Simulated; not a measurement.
A series of runs on KBaLaWO6 (F-43m).

Symmetry: F-43m, No. 216, cubic system. The conventional cell has a = 8.689 Å, b = 8.689 Å, c = 8.689 Å, α = 90.00°, β = 90.00°, γ = 90.00°. Nearest to K lie 12 O at 3.08 Å. Nearest to Ba lie 12 O at 3.08 Å. Nearest to La lie 6 O at 2.39 Å. W has 6 O at 1.96 Å nearest. O has 1 W at 1.96 Å and 1 La at 2.39 Å and 2 K at 3.08 Å and 2 Ba at 3.08 Å nearest. Farther neighbours and most contacts between anions are not listed.

```cif
data_structure
_symmetry_space_group_name_H-M 'P 1'
_symmetry_Int_Tables_number 1
_cell_length_a 6.1441
_cell_length_b 6.1441
_cell_length_c 6.1441
_cell_angle_alpha 60.000
_cell_angle_beta 60.000
_cell_angle_gamma 60.000
_cell_volume 164.01
loop_
_atom_site_label
_atom_site_type_symbol
_atom_site_fract_x
_atom_site_fract_y
_atom_site_fract_z
_atom_site_occupancy
K1 K 0.25000 0.25000 0.25000 1
Ba2 Ba 0.75000 0.75000 0.75000 1
La3 La 0.00000 0.00000 0.00000 1
W4 W 0.50000 0.50000 0.50000 1
O5 O 0.72549 0.27451 0.27451 1
O6 O 0.27451 0.72549 0.72549 1
O7 O 0.72549 0.72549 0.27451 1
O8 O 0.27451 0.27451 0.72549 1
O9 O 0.27451 0.72549 0.27451 1
O10 O 0.72549 0.27451 0.72549 1
```

The cell and positions are those that the Materials Project relaxed with its own functionals (PBE, PBE+U or r2SCAN), kept fixed. Spin-orbit coupling is left out unless a run names it.

Gaps on one mesh (2×2×2 mesh, 684 empty bands, screening to 150 eV, PAW set soft_1 files) as the start is changed. Program: an electronic-structure code.

| run | U (eV) | start gap (eV) | G0W0 gap (eV) |
| --- | --- | --- | --- |
| PBE | 0 | 2.468 | 3.641 |
| PBE+U(W-d,3) | 3 | 2.563 | 3.555 |
| PBE+U(W-d,5) | 5 | 2.642 | 3.490 |

**Question.** Fit the last column against U by a straight line and predict the withheld run, PBE+U(W-d,1) (U = 1). How good is the prediction?

Least squares: the means are x = 2.667 and y = 3.562 eV; Σ(x − x̄)(y − ȳ) = -0.3794 and Σ(x − x̄)² = 12.67, so the slope is -0.02996.

G0W0: 3.642 −0.0300 x eV, with an r.m.s. residual of 0.002 eV. It predicts 3.612 eV; the run gave 3.614 eV, a miss of +0.002 eV, 1 % of the range of the series. The prediction is good.

The slopes are 0.034 (start) and -0.030 (G0W0) eV per unit.

Limits: not at the basis limit; f levels unsure; no spin-orbit coupling; coarse k mesh.

Wall times in the study that this comes from, which may hold more runs than are used here (G0W0, KBaLaWO6, 10 atoms, k-mesh 2×2×2, cutoff 420 eV, 684 empty bands, screening cutoff 150 eV, contour deformation), all on 1 × NVIDIA H100 80GB HBM3 (shared by up to 6 runs) with 2 threads of AMD EPYC 7R13 (Zen 3), shared host:

| level | runs | wall time |
| --- | --- | --- |
| PBE | 1 | 9.5 s |
| PBE+U | 3 | 16 to 19 s each |

[Paths, hosts, dates, memory and timing lines, banners, echoed tables and standing remarks are left out of the program output.]

[Logs are printed without paths, hosts, clocks, repeated set-up lines and the standing remarks that a program may print on its own settings, such as how far it seeks lower states.]

[Runs of the session that timed out or met a known fault of the program may be left out.]

[Cells called generated may have been cut or substituted from an entry of the Crystallography Open Database or the Materials Project.]

[Hosts, paths, dates, database ids (printed as entryN), source tags and the programs' standing remarks are cut or masked in the printed files.]
